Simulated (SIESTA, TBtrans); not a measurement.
## Green-function transport: point contact of two Pt(111) tips, apexes (Pt and Pt) 2.66 Å apart as built, 3 x 3 cell, first of a series

The experiment to be met: the conductance histogram of clean platinum break junctions at 4.2 K has a large peak at 1.4 to 1.8 G0, from contacts of one atom (Measurement of the conductance of a hydrogen molecule (2002), arXiv cond-mat/0208407). Aim: the trend of the conductance over a series that starts from point contact of two Pt(111) tips, apexes (Pt and Pt) 2.66 Å apart as built, 3 x 3 cell. The current runs along the third cell vector; the first and last atoms are layers of the leads.

Program: SIESTA 5.4.2 and TBtrans 5.4.2. Level of theory: LDA, numerical atomic orbitals (SZP), PseudoDojo norm-conserving files converted to PSML; Green functions with half-infinite leads, in the first sound run; inputs show where later runs differ. Results are calculated unless marked as measured.

**1. Set-up**

The cell holds 71 atoms: 71 Pt. Its edges and angles: a = 8.422 Å, b = 8.422 Å, c = 25.352 Å, α = 90.0°, β = 90.0°, γ = 60.0°. Regions: left electrode layer, 27 atoms (27 Pt); scattering region, 17 atoms (17 Pt); right electrode layer, 27 atoms (27 Pt). The structure's axis is c.

Coordinates:

```
Pt
1.0
     8.42164    0.00000    0.00000
     4.21082    7.29336    0.00000
     0.00000    0.00000   25.35160
Pt
71
Direct
  0.00000 0.00000 0.04521
  0.00000 0.33333 0.04521
  0.00000 0.66667 0.04521
  0.33333 0.00000 0.04521
  0.33333 0.33333 0.04521
  0.33333 0.66667 0.04521
  0.66667 0.00000 0.04521
  0.66667 0.33333 0.04521
  0.66667 0.66667 0.04521
  0.11111 0.11111 0.13562
  0.11111 0.44444 0.13562
  0.11111 0.77778 0.13562
  0.44444 0.11111 0.13562
  0.44444 0.44444 0.13562
  0.44444 0.77778 0.13562
  0.77778 0.11111 0.13562
  0.77778 0.44444 0.13562
  0.77778 0.77778 0.13562
  0.22222 0.22222 0.22603
  0.22222 0.55556 0.22603
  0.22222 0.88889 0.22603
  0.55556 0.22222 0.22603
  0.55556 0.55556 0.22603
  0.55556 0.88889 0.22603
  0.88889 0.22222 0.22603
  0.88889 0.55556 0.22603
  0.88889 0.88889 0.22603
  0.33333 0.33333 0.31644
  0.33333 0.66667 0.31644
  0.66667 0.33333 0.31644
  0.44444 0.44444 0.40233
  0.44444 0.44444 0.50726
  0.33333 0.33333 0.59315
  0.33333 0.66667 0.59315
  0.66667 0.33333 0.59315
  0.22222 0.22222 0.68356
  0.22222 0.55556 0.68356
  0.22222 0.88889 0.68356
  0.55556 0.22222 0.68356
  0.55556 0.55556 0.68356
  0.55556 0.88889 0.68356
  0.88889 0.22222 0.68356
  0.88889 0.55556 0.68356
  0.88889 0.88889 0.68356
  0.00000 0.00000 0.77397
  0.00000 0.33333 0.77397
  0.00000 0.66667 0.77397
  0.33333 0.00000 0.77397
  0.33333 0.33333 0.77397
  0.33333 0.66667 0.77397
  0.66667 0.00000 0.77397
  0.66667 0.33333 0.77397
  0.66667 0.66667 0.77397
  0.11111 0.11111 0.86438
  0.11111 0.44444 0.86438
  0.11111 0.77778 0.86438
  0.44444 0.11111 0.86438
  0.44444 0.44444 0.86438
  0.44444 0.77778 0.86438
  0.77778 0.11111 0.86438
  0.77778 0.44444 0.86438
  0.77778 0.77778 0.86438
  0.22222 0.22222 0.95479
  0.22222 0.55556 0.95479
  0.22222 0.88889 0.95479
  0.55556 0.22222 0.95479
  0.55556 0.55556 0.95479
  0.55556 0.88889 0.95479
  0.88889 0.22222 0.95479
  0.88889 0.55556 0.95479
  0.88889 0.88889 0.95479
```

**2. The electrode**

First the electrode alone: a periodic run of one principal layer, saved for the self-energies. Its Fermi level is the reference for all that follows.

The input, ELEC.fdf:

```
SystemLabel ELEC
NumberOfAtoms 27
NumberOfSpecies 1
%block ChemicalSpeciesLabel
  1 78 Pt
%endblock ChemicalSpeciesLabel
LatticeConstant 1.0 Ang
%block LatticeVectors
  8.421642 0.000000 0.000000
  4.210821 7.293356 0.000000
  0.000000 0.000000 6.876242
%endblock LatticeVectors
AtomicCoordinatesFormat Ang
%block AtomicCoordinatesAndAtomicSpecies
  0.000000 0.000000 1.146040 1
  1.403607 2.431119 1.146040 1
  2.807214 4.862237 1.146040 1
  2.807214 0.000000 1.146040 1
  4.210821 2.431119 1.146040 1
  5.614428 4.862237 1.146040 1
  5.614428 0.000000 1.146040 1
  7.018035 2.431119 1.146040 1
  8.421642 4.862237 1.146040 1
  1.403607 0.810373 3.438121 1
  2.807214 3.241491 3.438121 1
  4.210821 5.672610 3.438121 1
  4.210821 0.810373 3.438121 1
  5.614428 3.241491 3.438121 1
  7.018035 5.672610 3.438121 1
  7.018035 0.810373 3.438121 1
  8.421642 3.241491 3.438121 1
  9.825249 5.672610 3.438121 1
  2.807214 1.620746 5.730201 1
  4.210821 4.051864 5.730201 1
  5.614428 6.482983 5.730201 1
  5.614428 1.620746 5.730201 1
  7.018035 4.051864 5.730201 1
  8.421642 6.482983 5.730201 1
  8.421642 1.620746 5.730201 1
  9.825249 4.051864 5.730201 1
  11.228856 6.482983 5.730201 1
%endblock AtomicCoordinatesAndAtomicSpecies
XC.Functional LDA
XC.Authors PW92
PAO.BasisSize SZP
PAO.EnergyShift 0.01 Ry
PAO.SplitNorm 0.15
Mesh.Cutoff 300 Ry
ElectronicTemperature 300 K
Spin non-polarized
MaxSCFIterations 200
SCF.MustConverge true
SCF.DM.Tolerance 0.0001
SCF.H.Tolerance 0.001 eV
SCF.Mixer.Method Pulay
SCF.Mixer.Weight 0.05
SCF.Mixer.History 10
WriteMullikenPop 1
%block kgrid.MonkhorstPack
  4 0 0 0.0
  0 4 0 0.0
  0 0 14 0.0
%endblock kgrid.MonkhorstPack
Diag.ParallelOverK true
TS.HS.Save true
TS.DE.Save true
```

On the command line:

```console
$ OMP_NUM_THREADS=1 mpirun -n 4 siesta ELEC.fdf > s0.lead.out
```

The program printed:

```text
[set-up: chosen lines alone; mixer, timer, moment and ruler lines and repeats of a warning are left out throughout]
                           *  WELCOME TO SIESTA  *
reinit: Reading from file ELEC.fdf
reinit: System Label: ELEC
Semicore shell(s) with  8 electrons included in the valence for Pt
%block PAO.Basis                 # Define Basis set
# WARNING: This information might be incomplete!
Pt                    5                    # Species label, number of l-shells
 n=5   0   1                         # n, l, Nzeta
   2.496
   1.000
 n=6   0   1                         # n, l, Nzeta
   6.317
   1.000
 n=5   1   1                         # n, l, Nzeta
   2.949
   1.000
 n=6   1   1                         # n, l, Nzeta
   6.317
   1.000
 n=5   2   1                         # n, l, Nzeta
   4.859
   1.000
%endblock PAO.Basis
siesta: System type = bulk
initatomlists: Number of atoms, orbitals, and projectors:     27   351   864
redata: Spin configuration                          = none
redata: Mesh Cutoff                                 =   300.0000 Ry
redata: Max. number of SCF Iter                     =      200
Total number of electrons:   486.000000
siesta: k-grid: Number of k-points = 124
Attempting to read DM from file... Failed...
InitMesh: MESH = 80 x 80 x 72 = 460800
InitMesh: Mesh cutoff (required, used) =   300.000   303.015 Ry
[...]
iscf     Eharris(eV)        E_KS(eV)     FreeEng(eV)     dDmax    Ef(eV) dHmax(eV)
   scf:    1   -95903.931628   -95947.427685   -95947.533322  0.679183  0.199399  8.008393
   scf:    2   -95957.189547   -95952.346902   -95952.453852  0.017302 -0.020897  7.371876
   scf:    3   -95996.478479   -95980.647942   -95980.776932  0.154901 -2.592567  0.272280
   scf:    4   -95980.696813   -95980.697418   -95980.825505  0.009165 -2.441754  0.189146
   scf:    5   -95980.703654   -95980.700646   -95980.828987  0.002221 -2.465422  0.128959
   scf:    6   -95980.709793   -95980.705412   -95980.833808  0.000832 -2.479256  0.087180
   scf:    7   -95980.711272   -95980.708604   -95980.837084  0.001099 -2.495697  0.038794
   scf:    8   -95980.708669   -95980.708637   -95980.837121  0.000043 -2.496040  0.037879
   scf:    9   -95980.709635   -95980.709179   -95980.837703  0.000526 -2.502831  0.017299
   scf:   10   -95980.709311   -95980.709249   -95980.837787  0.000185 -2.504772  0.011826
mix: Pulay -- inversion failed, > SVD [rank/size] 4 / 9
   scf:   11   -95980.709356   -95980.709317   -95980.837867  0.000236 -2.508514  0.000598
   scf:   12   -95980.709317   -95980.709317   -95980.837868  0.000007 -2.508644  0.000346
SCF Convergence by DM+H criterion
max |DM_out - DM_in|         :     0.0000072478
max |H_out - H_in|      (eV) :     0.0003455156
SCF cycle converged after 12 iterations
[...]
siesta: E_KS(eV) =           -95980.7093
[...]
Max    0.008213    constrained
[...]
siesta: Final energy (eV):
siesta:  Band Struct. =  -16010.957553
siesta:       Kinetic =   27238.422247
siesta:       Hartree =   14273.781847
siesta:         Edftu =       0.000000
siesta:       Eso     =       0.000000
siesta:    Ext. field =       0.000000
siesta:         Exch. =  -15938.137545
siesta:         Corr. =   -1401.104121
siesta:     Bulk bias =       0.000000
siesta:   Exch.-corr. =  -17339.241665
siesta:  Ion-electron =  -59299.667038
siesta:       Ion-ion =  -60854.004708
siesta:       Ekinion =       0.000000
siesta: D3 dispersion =       0.000000
siesta:         Total =  -95980.709317
siesta:         Fermi =      -2.508644
[...]
WARNING: BASIS_ENTHALPY and BASIS_HARRIS_ENTHALPY files are deprecated. They will be removed in future releases.
[...]
Mulliken Atomic Populations:
Atom #   charge [q] valence [e]  Species
     1     0.000042   17.999958  Pt
     2    -0.000017   18.000017  Pt
     3    -0.000017   18.000017  Pt
     4    -0.000017   18.000017  Pt
     5     0.000033   17.999967  Pt
     6    -0.000017   18.000017  Pt
     7    -0.000017   18.000017  Pt
     8    -0.000017   18.000017  Pt
     9     0.000033   17.999967  Pt
    10    -0.000010   18.000010  Pt
    11     0.000009   17.999991  Pt
    12    -0.000010   18.000010  Pt
    13     0.000009   17.999991  Pt
    14     0.000009   17.999991  Pt
    15    -0.000000   18.000000  Pt
    16    -0.000010   18.000010  Pt
    17    -0.000001   18.000001  Pt
    18    -0.000000   18.000000  Pt
    19    -0.000001   18.000001  Pt
    20    -0.000001   18.000001  Pt
    21    -0.000010   18.000010  Pt
    22    -0.000001   18.000001  Pt
    23     0.000009   17.999991  Pt
    24     0.000009   17.999991  Pt
    25    -0.000010   18.000010  Pt
    26     0.000009   17.999991  Pt
    27    -0.000010   18.000010  Pt
--------------------
 Total     0.000000
[...]
Job completed
Job completed
```

Run time: 91 s. Hardware: 4 MPI ranks of Arm Neoverse V1, shared host; peak memory 0.92 GiB.

This step gave:

```yaml
free_energy: -95980.8379 eV
fermi_energy: -2.509 eV
orbitals: 351
largest_coupling_past_the_next_principal_layer: 0 eV
```

SIESTA lists orbital radii in bohr. The longest on the lead's atoms, 6.32 bohr, is 3.34 Å, so two such orbitals overlap up to 6.69 Å; the nearest atoms of layers two apart are 9.31 Å apart. The projectors of the pseudopotentials let the Hamiltonian reach a little farther than the overlap.

A principal layer may touch only the next one. The stored Hamiltonian has no element past the next layer.

**3. Self-consistent junction, 0 V, case apex distance 2.66 Å**

This step: LDA, numerical atomic orbitals (SZP), PseudoDojo norm-conserving files converted to PSML; periodic run of the junction (SIESTA 5.4.2).

The junction runs as a periodic cell, and its Hamiltonian is saved for the transmission.

The input, DEV.fdf:

```
SystemLabel DEV
NumberOfAtoms 71
NumberOfSpecies 1
%block ChemicalSpeciesLabel
  1 78 Pt
%endblock ChemicalSpeciesLabel
LatticeConstant 1.0 Ang
%block LatticeVectors
  8.421642 0.000000 0.000000
  4.210821 7.293356 0.000000
  0.000000 0.000000 25.351598
%endblock LatticeVectors
AtomicCoordinatesFormat Ang
%block AtomicCoordinatesAndAtomicSpecies
  0.000000 0.000000 1.146040 1
  1.403607 2.431119 1.146040 1
  2.807214 4.862237 1.146040 1
  2.807214 0.000000 1.146040 1
  4.210821 2.431119 1.146040 1
  5.614428 4.862237 1.146040 1
  5.614428 0.000000 1.146040 1
  7.018035 2.431119 1.146040 1
  8.421642 4.862237 1.146040 1
  1.403607 0.810373 3.438121 1
  2.807214 3.241491 3.438121 1
  4.210821 5.672610 3.438121 1
  4.210821 0.810373 3.438121 1
  5.614428 3.241491 3.438121 1
  7.018035 5.672610 3.438121 1
  7.018035 0.810373 3.438121 1
  8.421642 3.241491 3.438121 1
  9.825249 5.672610 3.438121 1
  2.807214 1.620746 5.730201 1
  4.210821 4.051864 5.730201 1
  5.614428 6.482983 5.730201 1
  5.614428 1.620746 5.730201 1
  7.018035 4.051864 5.730201 1
  8.421642 6.482983 5.730201 1
  8.421642 1.620746 5.730201 1
  9.825249 4.051864 5.730201 1
  11.228856 6.482983 5.730201 1
  4.210821 2.431119 8.022282 1
  5.614428 4.862237 8.022282 1
  7.018035 2.431119 8.022282 1
  5.614428 3.241491 10.199759 1
  5.614428 3.241491 12.859759 1
  4.210821 2.431119 15.037235 1
  5.614428 4.862237 15.037235 1
  7.018035 2.431119 15.037235 1
  2.807214 1.620746 17.329316 1
  4.210821 4.051864 17.329316 1
  5.614428 6.482983 17.329316 1
  5.614428 1.620746 17.329316 1
  7.018035 4.051864 17.329316 1
  8.421642 6.482983 17.329316 1
  8.421642 1.620746 17.329316 1
  9.825249 4.051864 17.329316 1
  11.228856 6.482983 17.329316 1
  0.000000 0.000000 19.621396 1
  1.403607 2.431119 19.621396 1
  2.807214 4.862237 19.621396 1
  2.807214 0.000000 19.621396 1
  4.210821 2.431119 19.621396 1
  5.614428 4.862237 19.621396 1
  5.614428 0.000000 19.621396 1
  7.018035 2.431119 19.621396 1
  8.421642 4.862237 19.621396 1
  1.403607 0.810373 21.913477 1
  2.807214 3.241491 21.913477 1
  4.210821 5.672610 21.913477 1
  4.210821 0.810373 21.913477 1
  5.614428 3.241491 21.913477 1
  7.018035 5.672610 21.913477 1
  7.018035 0.810373 21.913477 1
  8.421642 3.241491 21.913477 1
  9.825249 5.672610 21.913477 1
  2.807214 1.620746 24.205557 1
  4.210821 4.051864 24.205557 1
  5.614428 6.482983 24.205557 1
  5.614428 1.620746 24.205557 1
  7.018035 4.051864 24.205557 1
  8.421642 6.482983 24.205557 1
  8.421642 1.620746 24.205557 1
  9.825249 4.051864 24.205557 1
  11.228856 6.482983 24.205557 1
%endblock AtomicCoordinatesAndAtomicSpecies
XC.Functional LDA
XC.Authors PW92
PAO.BasisSize SZP
PAO.EnergyShift 0.01 Ry
PAO.SplitNorm 0.15
Mesh.Cutoff 300 Ry
ElectronicTemperature 300 K
Spin non-polarized
MaxSCFIterations 200
SCF.MustConverge true
SCF.DM.Tolerance 0.0001
SCF.H.Tolerance 0.001 eV
SCF.Mixer.Method Pulay
SCF.Mixer.Weight 0.05
SCF.Mixer.History 10
WriteMullikenPop 1
%block kgrid.MonkhorstPack
  4 0 0 0.0
  0 4 0 0.0
  0 0 2 0.0
%endblock kgrid.MonkhorstPack
%block TS.Elecs
  Left
  Right
%endblock TS.Elecs
%block TS.Elec.Left
  HS ELEC.TSHS
  chemical-potential Left
  semi-inf-direction -A3
  electrode-position 1
  bulk false
  Eta 0.0001 eV
  Out-of-core true
  tbt.Out-of-core false
%endblock TS.Elec.Left
%block TS.Elec.Right
  HS ELEC.TSHS
  chemical-potential Right
  semi-inf-direction +A3
  electrode-position end -1
  bulk false
  Eta 0.0001 eV
  Out-of-core true
  tbt.Out-of-core false
%endblock TS.Elec.Right
%block TS.ChemPots
  Left
  Right
%endblock TS.ChemPots
%block TS.ChemPot.Left
  mu V/2
  contour.eq
    begin
      C-Left
      T-Left
    end
%endblock TS.ChemPot.Left
%block TS.Contour.C-Left
  part circle
  from -120.0 eV + V/2 to -10 kT + V/2
  points 40
  method g-legendre
%endblock TS.Contour.C-Left
%block TS.Contour.T-Left
  part tail
  from prev to inf
  points 10
  method g-fermi
%endblock TS.Contour.T-Left
%block TS.ChemPot.Right
  mu -V/2
  contour.eq
    begin
      C-Right
      T-Right
    end
%endblock TS.ChemPot.Right
%block TS.Contour.C-Right
  part circle
  from -120.0 eV - V/2 to -10 kT - V/2
  points 40
  method g-legendre
%endblock TS.Contour.C-Right
%block TS.Contour.T-Right
  part tail
  from prev to inf
  points 10
  method g-fermi
%endblock TS.Contour.T-Right
TS.Elecs.Neglect.Principal true
TS.Contours.Eq.Pole 2.5 eV
%block TS.Contours.nEq
  neq
%endblock TS.Contours.nEq
%block TS.Contour.nEq.neq
  part line
  from -|V|/2 - 5 kT to |V|/2 + 5 kT
  delta 0.02 eV
  method mid-rule
%endblock TS.Contour.nEq.neq
SaveElectrostaticPotential true
DM.UseSaveDM true
SolutionMethod diagon
TS.HS.Save true
```

On the command line:

```console
$ OMP_NUM_THREADS=1 mpirun -n 4 siesta DEV.fdf > s0.scf0.out
```

The program printed:

```text
[set-up: chosen lines alone; mixer, timer, moment and ruler lines and repeats of a warning are left out throughout]
                           *  WELCOME TO SIESTA  *
reinit: Reading from file DEV.fdf
reinit: System Label: DEV
Semicore shell(s) with  8 electrons included in the valence for Pt
# WARNING: This information might be incomplete!
siesta: System type = bulk
initatomlists: Number of atoms, orbitals, and projectors:     71   923  2272
redata: Spin configuration                          = none
redata: Mesh Cutoff                                 =   300.0000 Ry
redata: Max. number of SCF Iter                     =      200
Total number of electrons:  1278.000000
siesta: k-grid: Number of k-points = 23
Attempting to read DM from file... Failed...
InitMesh: MESH = 80 x 80 x 270 = 1728000
InitMesh: Mesh cutoff (required, used) =   300.000   313.487 Ry
[...]
iscf     Eharris(eV)        E_KS(eV)     FreeEng(eV)     dDmax    Ef(eV) dHmax(eV)
   scf:    1  -248980.527519  -251213.856379  -251214.116214  0.679641 -0.030449 95.392605
   scf:    2  -197257.985383  -236498.022175  -236498.127640  1.838271 -0.456428407.261050
   scf:    3  -252031.811384  -252175.725391  -252176.015537  1.787038 -0.703434 23.526563
   scf:    4  -252077.503807  -252129.525831  -252129.806123  0.026508 -0.665828 28.611297
   scf:    5  -252066.994090  -252119.433727  -252119.713122  0.062767 -0.749520 42.627663
   scf:    6  -251880.650464  -252218.481747  -252218.799869  0.552743 -1.638474 19.840104
   scf:    7  -251355.723882  -251961.694694  -251961.975595  0.640842 -2.078827 63.698683
   scf:    8  -252470.400337  -252292.862745  -252293.187903  0.114365 -2.466074 24.540450
   scf:    9  -252228.327320  -252325.503119  -252325.833948  0.260999 -2.755753 18.273704
   scf:   10  -252350.992391  -252353.599635  -252353.935995  0.303753 -3.184993  5.774210
   scf:   11  -252353.941407  -252355.479628  -252355.811518  0.050188 -3.228574  4.104051
   scf:   12  -252358.702181  -252358.029946  -252358.365792  0.025382 -3.266583  1.232325
   scf:   13  -252359.463928  -252358.896305  -252359.232640  0.018215 -3.296565  0.916272
   scf:   14  -252359.430075  -252359.286303  -252359.627386  0.016593 -3.321826  0.444365
   scf:   15  -252359.300856  -252359.316510  -252359.658769  0.005903 -3.329266  0.292207
   scf:   16  -252359.325463  -252359.322538  -252359.665238  0.001676 -3.330653  0.171517
   scf:   17  -252359.325796  -252359.324599  -252359.667605  0.000986 -3.329568  0.097416
   scf:   18  -252359.325939  -252359.325357  -252359.668707  0.000793 -3.329042  0.081188
   scf:   19  -252359.326067  -252359.325751  -252359.669477  0.000814 -3.328231  0.077053
   scf:   20  -252359.326106  -252359.326086  -252359.670471  0.001380 -3.327620  0.034747
   scf:   21  -252359.325753  -252359.325959  -252359.670683  0.000812 -3.327155  0.016807
   scf:   22  -252359.325878  -252359.325921  -252359.670740  0.000149 -3.326796  0.013071
   scf:   23  -252359.325663  -252359.325801  -252359.670847  0.000397 -3.325681  0.007366
   scf:   24  -252359.325669  -252359.325738  -252359.670875  0.000157 -3.325173  0.005996
   scf:   25  -252359.325738  -252359.325738  -252359.670878  0.000025 -3.325152  0.005518
   scf:   26  -252359.325743  -252359.325740  -252359.670879  0.000023 -3.325236  0.005113
   scf:   27  -252359.325617  -252359.325679  -252359.670888  0.000098 -3.325285  0.005540
   scf:   28  -252359.325779  -252359.325730  -252359.670886  0.000097 -3.325546  0.003072
   scf:   29  -252359.325631  -252359.325681  -252359.670891  0.000078 -3.325440  0.003660
   scf:   30  -252359.325689  -252359.325686  -252359.670893  0.000059 -3.325507  0.001927
   scf:   31  -252359.325616  -252359.325651  -252359.670896  0.000068 -3.325565  0.002945
   scf:   32  -252359.325572  -252359.325612  -252359.670898  0.000075 -3.325398  0.000585
SCF Convergence by DM+H criterion
max |DM_out - DM_in|         :     0.0000751066
max |H_out - H_in|      (eV) :     0.0005846550
SCF cycle converged after 32 iterations
[...]
siesta: E_KS(eV) =          -252359.3256
[...]
Max    2.082362    constrained
[...]
siesta: Final energy (eV):
siesta:  Band Struct. =  -42850.900591
siesta:       Kinetic =   71663.817190
siesta:       Hartree =  405284.914471
siesta:         Edftu =       0.000000
siesta:       Eso     =       0.000000
siesta:    Ext. field =       0.000000
siesta:         Exch. =  -41885.515916
siesta:         Corr. =   -3681.308427
siesta:     Bulk bias =       0.000000
siesta:   Exch.-corr. =  -45566.824342
siesta:  Ion-electron = -892260.486088
siesta:       Ion-ion =  208519.253156
siesta:       Ekinion =       0.000000
siesta: D3 dispersion =       0.000000
siesta:         Total = -252359.325612
siesta:         Fermi =      -3.325398
[...]
WARNING: BASIS_ENTHALPY and BASIS_HARRIS_ENTHALPY files are deprecated. They will be removed in future releases.
[...]
dhscf: Vacuum level (max, mean) =    1.940982    1.734389 eV
[...]
Job completed
Job completed
```

Wall time 16 min (4 MPI ranks); peak memory 1.3 GiB.

Numbers from this step:

```yaml
free_energy: -252359.6709 eV
fermi_energy: -3.325 eV
orbitals: 923
```

This run is periodic; the leads' self-energies come in only at the next step. The largest force on an atom between the electrode layers is 2.4 eV/Å, so this geometry lies well off its minimum at this level.

(Continued in part 2 of 4.)

[Logs are printed without paths, hosts, clocks, repeated set-up lines and the standing remarks that a program may print on its own settings, such as how far it seeks lower states.]

[Hosts, paths, dates, database ids (printed as entryN), source tags and the programs' standing remarks are cut or masked in the printed files.]

[The hand estimate by Mott's formula is printed only where it lies within 25 % of the full integral.]
